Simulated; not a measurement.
# Angle-resolved view of trilayer T-CdCl2

How far below the vacuum do the levels of trilayer T-CdCl2 lie, and where along the normal do they sit?

Calculated with an electronic-structure code; DFT, PBEsol, plane-wave PAW, default files, scalar-relativistic, in the first sound run; inputs show where later runs differ.

The database entry behind the starting cell has ideal inner coordinates that were not refined, so it need not match the best structure at ambient conditions.

## Step 1: The structure

The structure is trigonal, space group R-3m (No. 166). Conventional cell: a = 3.850 Å, b = 3.850 Å, c = 17.460 Å, α = 90.00°, β = 90.00°, γ = 120.00°. Nearest to Cd lie 6 Cl at 2.66 Å. Nearest to Cl lie 3 Cd at 2.66 Å. Farther neighbours and most contacts between anions are not listed.

## Step 2: The crystal that the slab is cut from

The crystal itself, as given and without relaxation, is the reference for what the surface changes.

Contents of input.yaml:

```yaml
crystal:
  lattice:
    - [1.925, 1.1113992682, 5.82]
    - [-1.925, 1.1113992682, 5.82]
    - [0.0, -2.2227985364, 5.82]
  atoms:
    - { symbol: Cd, position: [0.0, 0.0, 0.0] }
    - { symbol: Cl, position: [0.75, 0.75, 0.75] }
    - { symbol: Cl, position: [0.25, 0.25, 0.25] }
kpoints:
  mp_grid: { grid: [8, 8, 8] }
scf:
  occupations: { method: fermi_dirac, width: 0.02 }
  n_extra_bands: 4
hamiltonian:
  xc: pbesol
  pseudopotentials: { kind: paw }
output:
  forces: true
  stress: true
```

Started as:

```bash
> dft run input.yaml --threads 4 --pin off --max-ram 12288MiB --backend cpu --events-out ev --progress --plain --runs-dir out
```

Numbers of over 12 decimals in the logs are rounded to 6 here.

What it wrote:

```text
basis.fft_grid_basis auto: the FFT boxes are laid along the combinations [[1, 0, -1], [0, 1, -1], [0, 0, 1]] of the cell's own vectors, 3.850, 3.850 and 6.230 Å long. The dense box has 27×27×45 points. Along the cell's own vectors, as sized, it would have 45×45×45, 2.78 times as many. Of the 12 symmetry operations that the crystal satisfies within crystal.symmetry.tolerance (time reversal apart; of a slab, those that [...]
scf.n_extra_bands = 4 over 17 filled bands (N_el = 34.0): the run solves 21 bands
Engine: dft, aarch64-unknown-linux-gnu
Pseudopotentials: kind: paw
Pseudopotential: Cd, paw, valence charge 20, recommended cutoff 420 eV (normal), Cd.paw
Pseudopotential: Cl, paw, valence charge 7, recommended cutoff 420 eV (normal), Cl.paw
Functional definition: PBEsol
  exchange = pbesol_x
  correlation = pbesol_c
Crystal: 3 atoms, lattice volume = 74.709 Å³
Basis set: ecut = 420 eV, 1465 PW (Γ), FFT grids on a1−a3, a2−a3, a3, exchange–correlation on 54×54×90 points (8 copies of the dense FFT grid, shifted against one another)
Bands: 21, of which v1, the nominal top of the filled ones, is band 17 counted from 1 (16 counted from 0)
Symmetry: 12 space group operations
Space group: R-3m (ITA 166), of the structure as read, at distance tolerance 4.2e-5 Å
k-points: 65 of 512
Non-local potential: Cd, projectors of the file, l = 0: 3, l = 1: 2, l = 2: 2, l = 3: 1
Non-local potential: Cl, projectors of the file, l = 0: 2, l = 1: 2, l = 2: 2
PAW form: soft (Blöchl's): semilocal exchange-correlation on the pseudo side does not see the compensation charge
PAW frozen core: Cd, regenerated for the run's functional, and the local potential with it (the file was generated under x = pbe(κ = 0.804, μ = 0.219515), c = pbe(β = 0.066725))
PAW frozen core: Cl, regenerated for the run's functional, and the local potential with it (the file was generated under x = pbe(κ = 0.804, μ = 0.219515), c = pbe(β = 0.066725))
PAW one-centre angular grid: Cd, 590 points (default); XC on 64 Gauss nodes
PAW one-centre angular grid: Cl, 110 points (default); XC on 64 Gauss nodes
Initial density: superposition of atomic densities (neutral atoms: chi_scale 0, normalization atom), corrected by the library's trained network
Initial wavefunctions: pseudopotential atomic-orbital guess
Functional: x = pbesol(κ = 0.804, μ = 0.123457), c = pbesol(β = 0.046)
SCF iter   1: F=—  HF=-10308.925565 eV  |F-HF|=—  |Δ(HF+E_count)|=         —  Δρ=5.15e-3  dr2=2.55e-2  ethr=1.77e-3  ⟨swp⟩=6.1  Hψ=6289  notcnv=0
preconditioner: auto → Resta (q_TF=auto, 2.393 Å⁻¹)  ε∞=4.1  [insulator: Δε(μ)=3.208 eV  Ē_g=12.496 eV  σ=0.020 eV  W_gap=1.00  n_scr=22 (ndim 8)  ℏωp=21.9 eV  f_vac=0.122  D(μ)=0.00/eV (n_scr^D=0)  ε∞_Penn≈4.1]
SCF iter   2: F=—  HF=-10308.918881 eV  |F-HF|=—  |Δ(HF+E_count)|=   6.68e-3  Δρ=1.93e-3  dr2=3.75e-3  ethr=7.51e-5  ⟨swp⟩=2.7  Hψ=2824  notcnv=0
SCF iter   3: F=—  HF=-10308.917996 eV  |F-HF|=—  |Δ(HF+E_count)|=   8.85e-4  Δρ=4.76e-4  dr2=1.18e-4  ethr=1.10e-5  ⟨swp⟩=2.0  Hψ=2063  notcnv=0
SCF iter   4: F=—  HF=-10308.918039 eV  |F-HF|=—  |Δ(HF+E_count)|=   4.37e-5  Δρ=1.69e-4  dr2=2.08e-5  ethr=3.47e-7  ⟨swp⟩=2.6  Hψ=2258  notcnv=0
SCF iter   5: F=—  HF=-10308.918038 eV  |F-HF|=—  |Δ(HF+E_count)|=   1.30e-6  Δρ=3.74e-5  dr2=1.13e-6  ethr=6.13e-8  ⟨swp⟩=2.0  Hψ=2077  notcnv=0
SCF iter   6: F=—  HF=-10308.918040 eV  |F-HF|=—  |Δ(HF+E_count)|=   2.04e-6  Δρ=9.37e-6  dr2=1.16e-7  ethr=2.94e-10  ⟨swp⟩=5.0  Hψ=4986  notcnv=0
SCF iter   7: F=-10308.918040 eV  HF=-10308.918040 eV  |F-HF|=4.75e-9  |Δ(HF+E_count)|=   6.14e-8  Δρ=2.20e-6  dr2=5.56e-9  ethr=2.94e-10  ⟨swp⟩=4.0  Hψ=4225  notcnv=0
SCF 1 converged in 7 iterations: F = -10308.918040 eV  dr2 = 5.56e-9
  greatest PAW one-centre occupation: 1.000 electrons in one spin orbital (limit 2), on the Cd atom at site 0 (counted from 0), in its partial waves of l = 0
SCF converged after 7 iterations
Free energy (F): -10308.918040 eV
Harris-Foulkes:  -10308.918040 eV  (|F-HF|=4.75e-9)
Internal energy: -10308.918040 eV  (E = F + TS)
E sigma→0 (E₀):  -10308.918040 eV
Fermi energy:    5.506932 eV
--- Per-component energies (eV) ---
  E_band       = -569.181127
  E_kinetic    = 824.747109
  E_local      = -4979.836931  (includes V_loc(G=0)·N_el)
  E_nonlocal   = 96.519800
  E_hartree    = 2243.917233
  E_xc         = -385.617202
  E_vxc        = -461.407785  (∫ρ·V_xc dr)
  E_paw        = -5299.177262  (= ΣΔE_a)
  E_vpaw       = -537.042021  (= ΣTr[D̂ρ^β])
  E_aug_tail   = 0.000200  (compensation charges beyond the density's cutoff)
  E_ewald      = -2809.969811
  E_core_change = 0.498824  (= ΣΔE_core)
  E_smearing   = -0.000000  (= −TS)
  E_closure    = 0.000000  (closes the sum)
  Σ components = -10308.918040   (vs F -10308.918040, Δ=0.00e0)
--- Forces (eV/Å), atoms counted from 1 ---
  atom   1  Cd     0.00000000     0.00000000    -0.00000000
  atom   2  Cl     0.00000000     0.00000000    -0.31884938
  atom   3  Cl     0.00000000    -0.00000000     0.31884938
  max |Σ_I F_I| component: 5.55e-17 eV/Å
--- Stress (GPa, compression-positive) ---
       -1.459252       0.000000       0.000000
        0.000000      -1.459252       0.000000
        0.000000       0.000000      -1.152176
  P = ⅓ Tr σ = -1.3569 GPa (-13.569 kbar)
```

It took 1.5 s on 4 threads of Arm Neoverse V1, shared host; peak memory 0.4 GiB; 5.3 s of CPU time.

Reading the cycles: dr2 is the Hartree energy of the density residual (eV), the measure of convergence; HF is the Harris–Foulkes estimate of the energy, which meets the free energy F at convergence.

Numbers from this step:

```
free energy         : -10308.9180 eV
Fermi energy        : 5.507 eV
gap by band count   : 3.269 eV
symmetry operations : 12
pressure            : -1.357 GPa
```

The largest force, 0.32 eV/Å, shows that the atoms would still move at this level, mesh and basis.

## Step 3: Relaxing the atoms

System of this step: CdCl2. The cell holds 9 atoms: 6 Cl and 3 Cd. Its edges and angles: a = 3.850 Å, b = 3.850 Å, c = 29.550 Å, α = 90.0°, β = 90.0°, γ = 120.0°. It derives from CdCl2. How the cell was made: sheets cut from a layered crystal; 3 sheets. Regions: L1, 1 atom (1 Cl); L2, 1 atom (1 Cd); L3, 1 atom (1 Cl); mid, 1 atom (1 Cd); rest, 5 atoms (4 Cl and 1 Cd). Vacuum lies along c.

The cut or typed positions aren't at rest, and spectra shift with geometry, so the relaxation comes first. A dispersion term is on, which sets the spacing of the sheets.

Contents of input.yaml:

```yaml
crystal:
  lattice:
    - [3.85, 0.0, 0.0]
    - [-1.925, 3.334197805, 0.0]
    - [0.0, 0.0, 29.55]
  atoms:
    - { symbol: Cl, position: [0.666666667, 0.333333333, 0.746192893] }
    - { symbol: Cd, position: [0.0, 0.0, 0.696954315] }
    - { symbol: Cl, position: [0.333333333, 0.666666667, 0.647715736] }
    - { symbol: Cl, position: [0.0, 0.0, 0.549238579] }
    - { symbol: Cd, position: [0.333333333, 0.666666667, 0.5] }
    - { symbol: Cl, position: [0.666666667, 0.333333333, 0.450761421] }
    - { symbol: Cl, position: [0.333333333, 0.666666667, 0.352284264] }
    - { symbol: Cd, position: [0.666666667, 0.333333333, 0.303045685] }
    - { symbol: Cl, position: [0.0, 0.0, 0.253807107] }
kpoints:
  mp_grid: { grid: [6, 6, 1] }
scf:
  occupations: { method: fermi_dirac, width: 0.02 }
  n_extra_bands: 9
hamiltonian:
  xc: pbesol
  pseudopotentials: { kind: paw }
  dispersion: d3bj
output:
  forces: true
  write_potential: true
  volumetric_format: []
relax:
  f_tol: 0.03
  max_steps: 45
```

What it wrote:

```text
[...]
Crystal: 9 atoms, lattice volume = 379.323 Å³
Basis set: ecut = 420 eV, 7407 PW (Γ), exchange–correlation on 54×54×400 points (8 copies of the dense FFT grid, shifted against one another)
Bands: 60, of which v1, the nominal top of the filled ones, is band 51 counted from 1 (50 counted from 0)
Symmetry: 12 space group operations
[...]
k-points: 7 of 36
[...]
SCF iter   1: F=—  HF=-30928.340961 eV  |F-HF|=—  |Δ(HF+E_count)|=         —  Δρ=3.93e-3  dr2=7.95e-2  ethr=1.77e-3  ⟨swp⟩=14.7  Hψ=2229  notcnv=0  defer=1
[...]
SCF iter   6: F=-30928.316569 eV  HF=-30928.316569 eV  |F-HF|=6.47e-8  |Δ(HF+E_count)|=   4.14e-6  Δρ=8.48e-6  dr2=4.10e-7  ethr=3.73e-9  ⟨swp⟩=8.7  Hψ=3230  notcnv=0
SCF 1 converged in 6 iterations: F = -30928.316569 eV  dr2 = 4.10e-7
[...]
relax step   1: F+E_penalty+E_count = -30928.31656863 eV  Δ(F+E_penalty+E_count) = +0.000e0 eV  max|allowed force component| = 3.102e-1 eV/Å  Δτ_max = 0.0000 Å  (6 SCF iters, dr2 threshold 2.25e-5 eV, accepted)
[...]
iter 1 solved again at ethr=5.83e-5 eV; its pass at ethr=3.10e-3 eV (dr2=5.95e-2 eV) is discarded
[...]
SCF iter   5: F=-30928.338411 eV  HF=-30928.338411 eV  |F-HF|=8.37e-7  |Δ(HF+E_count)|=   1.17e-5  Δρ=4.07e-5  dr2=4.80e-6  ethr=5.90e-9  ⟨swp⟩=11.0  Hψ=3884  notcnv=0
SCF 2 converged in 5 iterations: F = -30928.338411 eV  dr2 = 4.80e-6
relax step   2: F+E_penalty+E_count = -30928.33841050 eV  Δ(F+E_penalty+E_count) = -2.184e-2 eV  max|allowed force component| = 2.952e-1 eV/Å  Δτ_max = 0.1921 Å  (5 SCF iters, dr2 threshold 6.02e-6 eV, accepted)
SCF iter   1: F=—  HF=-30928.384554 eV  |F-HF|=—  |Δ(HF+E_count)|=         —  Δρ=4.43e-3  dr2=5.06e-2  ethr=6.92e-4  ⟨swp⟩=6.0  Hψ=1299  notcnv=0  defer=8
[...]
SCF iter   6: F=-30928.379607 eV  HF=-30928.379607 eV  |F-HF|=7.49e-8  |Δ(HF+E_count)|=   7.13e-7  Δρ=1.27e-5  dr2=7.87e-7  ethr=5.34e-9  ⟨swp⟩=10.7  Hψ=3208  notcnv=0
SCF 3 converged in 6 iterations: F = -30928.379607 eV  dr2 = 7.87e-7
relax step   3: F+E_penalty+E_count = -30928.37960651 eV  Δ(F+E_penalty+E_count) = -4.120e-2 eV  max|allowed force component| = 2.280e-2 eV/Å  Δτ_max = 0.1768 Å  (6 SCF iters, dr2 threshold 5.45e-6 eV, accepted)
[...]
SCF iter   3: F=-30928.379607 eV  HF=-30928.379607 eV  |F-HF|=2.31e-8  |Δ(HF+E_count)|=   1.27e-7  Δρ=2.22e-6  dr2=2.57e-8  ethr=9.80e-11  ⟨swp⟩=9.0  Hψ=2661  notcnv=0
SCF 4 converged in 3 iterations: F = -30928.379607 eV  dr2 = 2.57e-8
relax step   4: F+E_penalty+E_count = -30928.37960681 eV  Δ(F+E_penalty+E_count) = -3.060e-7 eV  max|allowed force component| = 2.273e-2 eV/Å  Δτ_max = 0.0000 Å  (3 SCF iters, accepted)
NSCF: frozen V_eff on 7 k-points
the band table was solved once a step of the walk had ended and its energy, with any forces and stress, was formed, with the checks that follow a solve (2112 applications of the Hamiltonian). They found nothing against the state; the energy, forces and stress were not computed again (output.eigenvalues in the input reference)
SCF converged after 3 iterations
Free energy (F): -30928.379607 eV
[...]
Internal energy: -30928.379607 eV  (E = F + TS)
E sigma→0 (E₀):  -30928.379607 eV
Fermi energy:    0.857898 eV
[...]
--- Forces (eV/Å), atoms counted from 1 ---
  atom   1  Cl     0.00000000    -0.00000000     0.02273373
  atom   2  Cd    -0.00000000     0.00000000    -0.01670420
  atom   3  Cl     0.00000000     0.00000000    -0.00724180
  atom   4  Cl     0.00000000    -0.00000000    -0.01090889
  atom   5  Cd     0.00000000     0.00000000     0.00000000
  atom   6  Cl    -0.00000000     0.00000000     0.01090889
  atom   7  Cl    -0.00000000    -0.00000000     0.00724180
  atom   8  Cd     0.00000000     0.00000000     0.01670420
  atom   9  Cl     0.00000000     0.00000000    -0.02273373
  max |Σ_I F_I| component: 2.77e-17 eV/Å
--- Band table (eV; the first three rows and the last of 7) ---
  k-point 0: bands = [... 47 lower, -1.0776, -1.0776, -1.0364, -1.0364, 2.6101, 3.0215, 3.5060, 4.9791, ... 5 higher]
  k-point 1: bands = [... 47 lower, -1.1920, -1.0968, -1.0602, -1.0338, 3.3923, 3.6142, 3.8668, 5.7082, ... 5 higher]
  k-point 2: bands = [... 47 lower, -1.2383, -1.1101, -1.0137, -0.9763, 3.8341, 3.9682, 4.0872, 5.7120, ... 5 higher]
  k-point 6: bands = [... 47 lower, -1.3438, -1.2836, -1.2131, -1.2131, 4.4210, 4.4249, 4.4249, 7.2732, ... 5 higher]
--- Relaxed structure (4 steps of the walk, 4 accepted, 0 SCFs on fresh bases) ---
  F+E_penalty+E_count = -30928.37960681 eV   max|allowed force component| = 2.273e-2 eV/Å
  atoms:
    - { symbol: Cl, position: [0.666667, 0.333333, 0.736082] }
    - { symbol: Cd, position: [-8.202603551203412e-18, 0, 0.688618] }
    - { symbol: Cl, position: [0.333333, 0.666667, 0.641486] }
    - { symbol: Cl, position: [-2.001868163062099e-18, 0, 0.547204] }
    - { symbol: Cd, position: [0.333333, 0.666667, 0.5] }
    - { symbol: Cl, position: [0.666667, 0.333333, 0.452796] }
    - { symbol: Cl, position: [0.333333, 0.666667, 0.358514] }
    - { symbol: Cd, position: [0.666667, 0.333333, 0.311382] }
    - { symbol: Cl, position: [9.948487363087931e-18, 0, 0.263918] }
```

Elapsed: 8.9 s, on 4 threads; peak memory 0.83 GiB.

Step by step:

```csv
step,energy less that of the first step (eV),largest force component (eV/Å)
1,0.0000,0.3102
2,-0.0218,0.2952
3,-0.0630,0.0228
4,-0.0630,0.0227
```

Forces are held to the 12 operations that the run works with; a distortion that breaks them can't arise in this run.

The atoms that moved most (Å):

```csv
atom,dx,dy,dz,length
Cl9,0.000,0.000,0.299,0.299
Cl1,0.000,0.000,-0.299,0.299
Cd8,0.000,0.000,0.246,0.246
Cd2,0.000,0.000,-0.246,0.246
Cl7,0.000,0.000,0.184,0.184
Cl3,0.000,0.000,-0.184,0.184
Cl4,0.000,0.000,-0.060,0.060
Cl6,0.000,0.000,0.060,0.060
```

This step gave:

```yaml
free_energy: -30928.3796 eV
fermi_energy: 0.8579 eV
gap_on_the_k_mesh: 3.553 eV
ionisation_potential_upper_face: 7.835 eV
upper_vacuum_level_less_the_lowest_empty_level_kohn_sham_affinity: 4.282 eV
ionisation_potential_lower_face: 7.835 eV
```

The relaxation ends 7.0 meV an atom lower, with a largest force component of 0.023 eV/Å.

## Step 4: Bands by layer

The main run: bands along the zone's path, each state's share in the top and middle regions, the DOS and the planar potential.

Contents of input.yaml:

```yaml
crystal:
  lattice:
    - [3.8500000002, 0.0, 0.0]
    - [-1.9250000001, 3.3341978048, 0.0]
    - [0.0, 0.0, 29.55]
  atoms:
    - { symbol: Cl, position: [0.6666666667, 0.3333333333, 0.7360822052] }
    - { symbol: Cd, position: [0.0, 0.0, 0.688617976] }
    - { symbol: Cl, position: [0.3333333333, 0.6666666667, 0.6414857316] }
    - { symbol: Cl, position: [0.0, 0.0, 0.5472040723] }
    - { symbol: Cd, position: [0.3333333333, 0.6666666667, 0.5] }
    - { symbol: Cl, position: [0.6666666667, 0.3333333333, 0.4527959277] }
    - { symbol: Cl, position: [0.3333333333, 0.6666666667, 0.3585142684] }
    - { symbol: Cd, position: [0.6666666667, 0.3333333333, 0.311382024] }
    - { symbol: Cl, position: [0.0, 0.0, 0.2639177948] }
kpoints:
  mp_grid: { grid: [12, 12, 1] }
scf:
  occupations: { method: fermi_dirac, width: 0.02 }
  n_extra_bands: 13
hamiltonian:
  xc: pbesol
  pseudopotentials: { kind: paw }
output:
  forces: true
  write_potential: true
  volumetric_format: []
  efg: { contact_densities: true }
  dos:
    projected: true
    de: 0.05
    e_range: [-30, 12]
    method: { smearing: { sigma: 0.12, scheme: gaussian } }
  eigenstates:
    kpoints:
      - [0.33333333, 0.33333333, 0.0]
      - [0.31666667, 0.31666667, 0.0]
      - [0.3, 0.3, 0.0]
      - [0.28333333, 0.28333333, 0.0]
      - [0.26666667, 0.26666667, 0.0]
      - [0.25, 0.25, 0.0]
      # [... 40 more points ...]
      - [0.36666667, 0.26666667, 0.0]
      - [0.35, 0.3, 0.0]
    e_range: [-8.0, 6.0]
    unfold:
      supercell_matrix: [[1, 0, 0], [0, 1, 0], [0, 0, 1]]
      layers:
        axis: 3
        edges: [0.128554, 0.334948, 0.428969, 0.571031, 0.665051, 0.871446]
```

What it wrote:

```text
[...]
Cd: output.efg is read without spin–orbit coupling, which moves field gradients at and beside such atoms by some per cent and up to a factor of two; PAW files take it under magnetization.noncollinear and magnetization.spin_orbit
[...]
Crystal: 9 atoms, lattice volume = 379.323 Å³
Basis set: ecut = 420 eV, 7407 PW (Γ), exchange–correlation on 54×54×400 points (8 copies of the dense FFT grid, shifted against one another)
Bands: 64, of which v1, the nominal top of the filled ones, is band 51 counted from 1 (50 counted from 0)
Symmetry: 12 space group operations
[...]
k-points: 19 of 144
[...]
SCF iter   1: F=—  HF=-30926.786891 eV  |F-HF|=—  |Δ(HF+E_count)|=         —  Δρ=3.96e-3  dr2=7.51e-2  ethr=1.77e-3  ⟨swp⟩=12.4  Hψ=6567  notcnv=0  defer=13
[...]
SCF iter   7: F=-30926.762826 eV  HF=-30926.762826 eV  |F-HF|=1.17e-8  |Δ(HF+E_count)|=   1.12e-7  Δρ=1.90e-6  dr2=2.48e-8  ethr=9.80e-11  ⟨swp⟩=30.6  Hψ=9898  notcnv=0
SCF 1 converged in 7 iterations: F = -30926.762826 eV  dr2 = 2.48e-8
[...]
SCF converged after 7 iterations
Free energy (F): -30926.762826 eV
[...]
Internal energy: -30926.762826 eV  (E = F + TS)
E sigma→0 (E₀):  -30926.762826 eV
Fermi energy:    0.873997 eV
[...]
--- Forces (eV/Å), atoms counted from 1 ---
  atom   1  Cl     0.00000000    -0.00000000     0.06052160
  atom   2  Cd     0.00000000     0.00000000     0.03986587
  atom   3  Cl     0.00000000     0.00000000     0.01678839
  atom   4  Cl     0.00000000    -0.00000000    -0.01946976
  atom   5  Cd     0.00000000     0.00000000     0.00000000
  atom   6  Cl     0.00000000     0.00000000     0.01946976
  atom   7  Cl     0.00000000    -0.00000000    -0.01678839
  atom   8  Cd    -0.00000000    -0.00000000    -0.03986587
  atom   9  Cl     0.00000000     0.00000000    -0.06052160
  max |Σ_I F_I| component: 1.85e-17 eV/Å
--- PAW observables at the nuclei: V_zz in 10²¹ V/m², potentials from the cell's mean, atoms counted from 1 ---
  atom   1  Cl V_zz =    -4.004738   η = 0.0000   by run symmetry: allowed
            electrostatic potential = -1769.799760 V   contact ρ = 24019.136083 e/Å³
  atom   2  Cd V_zz =    +2.665741   η = 0.0000   by run symmetry: allowed
            electrostatic potential = -7696.938948 V   contact ρ = 1034340.305468 e/Å³
  atom   3  Cl V_zz =    -3.942220   η = 0.0000   by run symmetry: allowed
            electrostatic potential = -1769.765188 V   contact ρ = 24019.334987 e/Å³
  atom   4  Cl V_zz =    -3.931404   η = 0.0000   by run symmetry: allowed
            electrostatic potential = -1769.764619 V   contact ρ = 24019.346099 e/Å³
  atom   5  Cd V_zz =    +2.741927   η = 0.0000   by run symmetry: allowed
            electrostatic potential = -7696.924261 V   contact ρ = 1034340.478538 e/Å³
  atom   6  Cl V_zz =    -3.931404   η = 0.0000   by run symmetry: allowed
            electrostatic potential = -1769.764619 V   contact ρ = 24019.346099 e/Å³
  atom   7  Cl V_zz =    -3.942220   η = 0.0000   by run symmetry: allowed
            electrostatic potential = -1769.765188 V   contact ρ = 24019.334987 e/Å³
  atom   8  Cd V_zz =    +2.665741   η = 0.0000   by run symmetry: allowed
            electrostatic potential = -7696.938948 V   contact ρ = 1034340.305468 e/Å³
  atom   9  Cl V_zz =    -4.004738   η = 0.0000   by run symmetry: allowed
            electrostatic potential = -1769.799760 V   contact ρ = 24019.136083 e/Å³
--- Band table (eV; the first three rows and the last of 19) ---
  k-point 0: bands = [... 47 lower, -1.0777, -1.0777, -1.0365, -1.0365, 2.6101, 3.0214, 3.5060, 4.9791, ... 9 higher]
  k-point 1: bands = [... 47 lower, -1.1634, -1.1229, -1.0845, -1.0369, 2.8512, 3.2049, 3.6245, 5.2169, ... 9 higher]
  k-point 2: bands = [... 47 lower, -1.1920, -1.0970, -1.0603, -1.0339, 3.3923, 3.6142, 3.8668, 5.7082, ... 9 higher]
  k-point 18: bands = [... 47 lower, -1.3439, -1.2837, -1.2131, -1.2131, 4.4211, 4.4248, 4.4248, 7.2732, ... 9 higher]
```

Run time: 24 s. Hardware: 4 threads; peak memory 1.2 GiB; 92 s of CPU time.

Numbers from this step:

| Property | Result |
| --- | --- |
| free energy | -30926.7628 eV |
| Fermi energy | 0.8740 eV |
| zero of energy | valence-band maximum |
| share of occupied states in no projected shell | 0.0072 of the occupied states in the window |

A(k,E), total over k along the path and E. Zero: valence-band maximum.

Ten even steps from '0' (0.1 eV⁻¹) to '9' (9.4 eV⁻¹), each cell a mean:
```
333333310000000001121111123333
000001133211111233323333321000
000000001222222210000000000000
000000000011211000000000000000
000000000000000000000000000000
000000000000000000000000000000
000000000000000000000000000000
000000000000000000000000000000
000000000000000000000000000000
000000000000000000000000000000
223333334567776555555555543332
766666788999999976555555556677
112345557898889998644333222111
234444576321112355566666654432
876666531000000012432222235678
555432111222222211123332334455
112233443322222234433344433211
443321100000000000012333333444
000000000000000000000000000000
000000000000000000000000000000
000000000000000000000000000000
334333222222222222234566655443
```
Columns: k along the path (Å⁻¹) from 0 to 2.57; rows upwards: E (eV) from -5.88 to 5.43.

(Part 1 of 3 ends here.)

[Logs are printed without paths, hosts, clocks, repeated set-up lines and the standing remarks that a program may print on its own settings, such as how far it seeks lower states.]

[Hosts, paths, dates, database ids (printed as entryN), source tags and the programs' standing remarks are cut or masked in the printed files.]

[Maps of the electrostatic potential energy from the program leave out the sawtooth potential of an applied field or a dipole correction, so their vacuum need not be flat; work functions include it.]
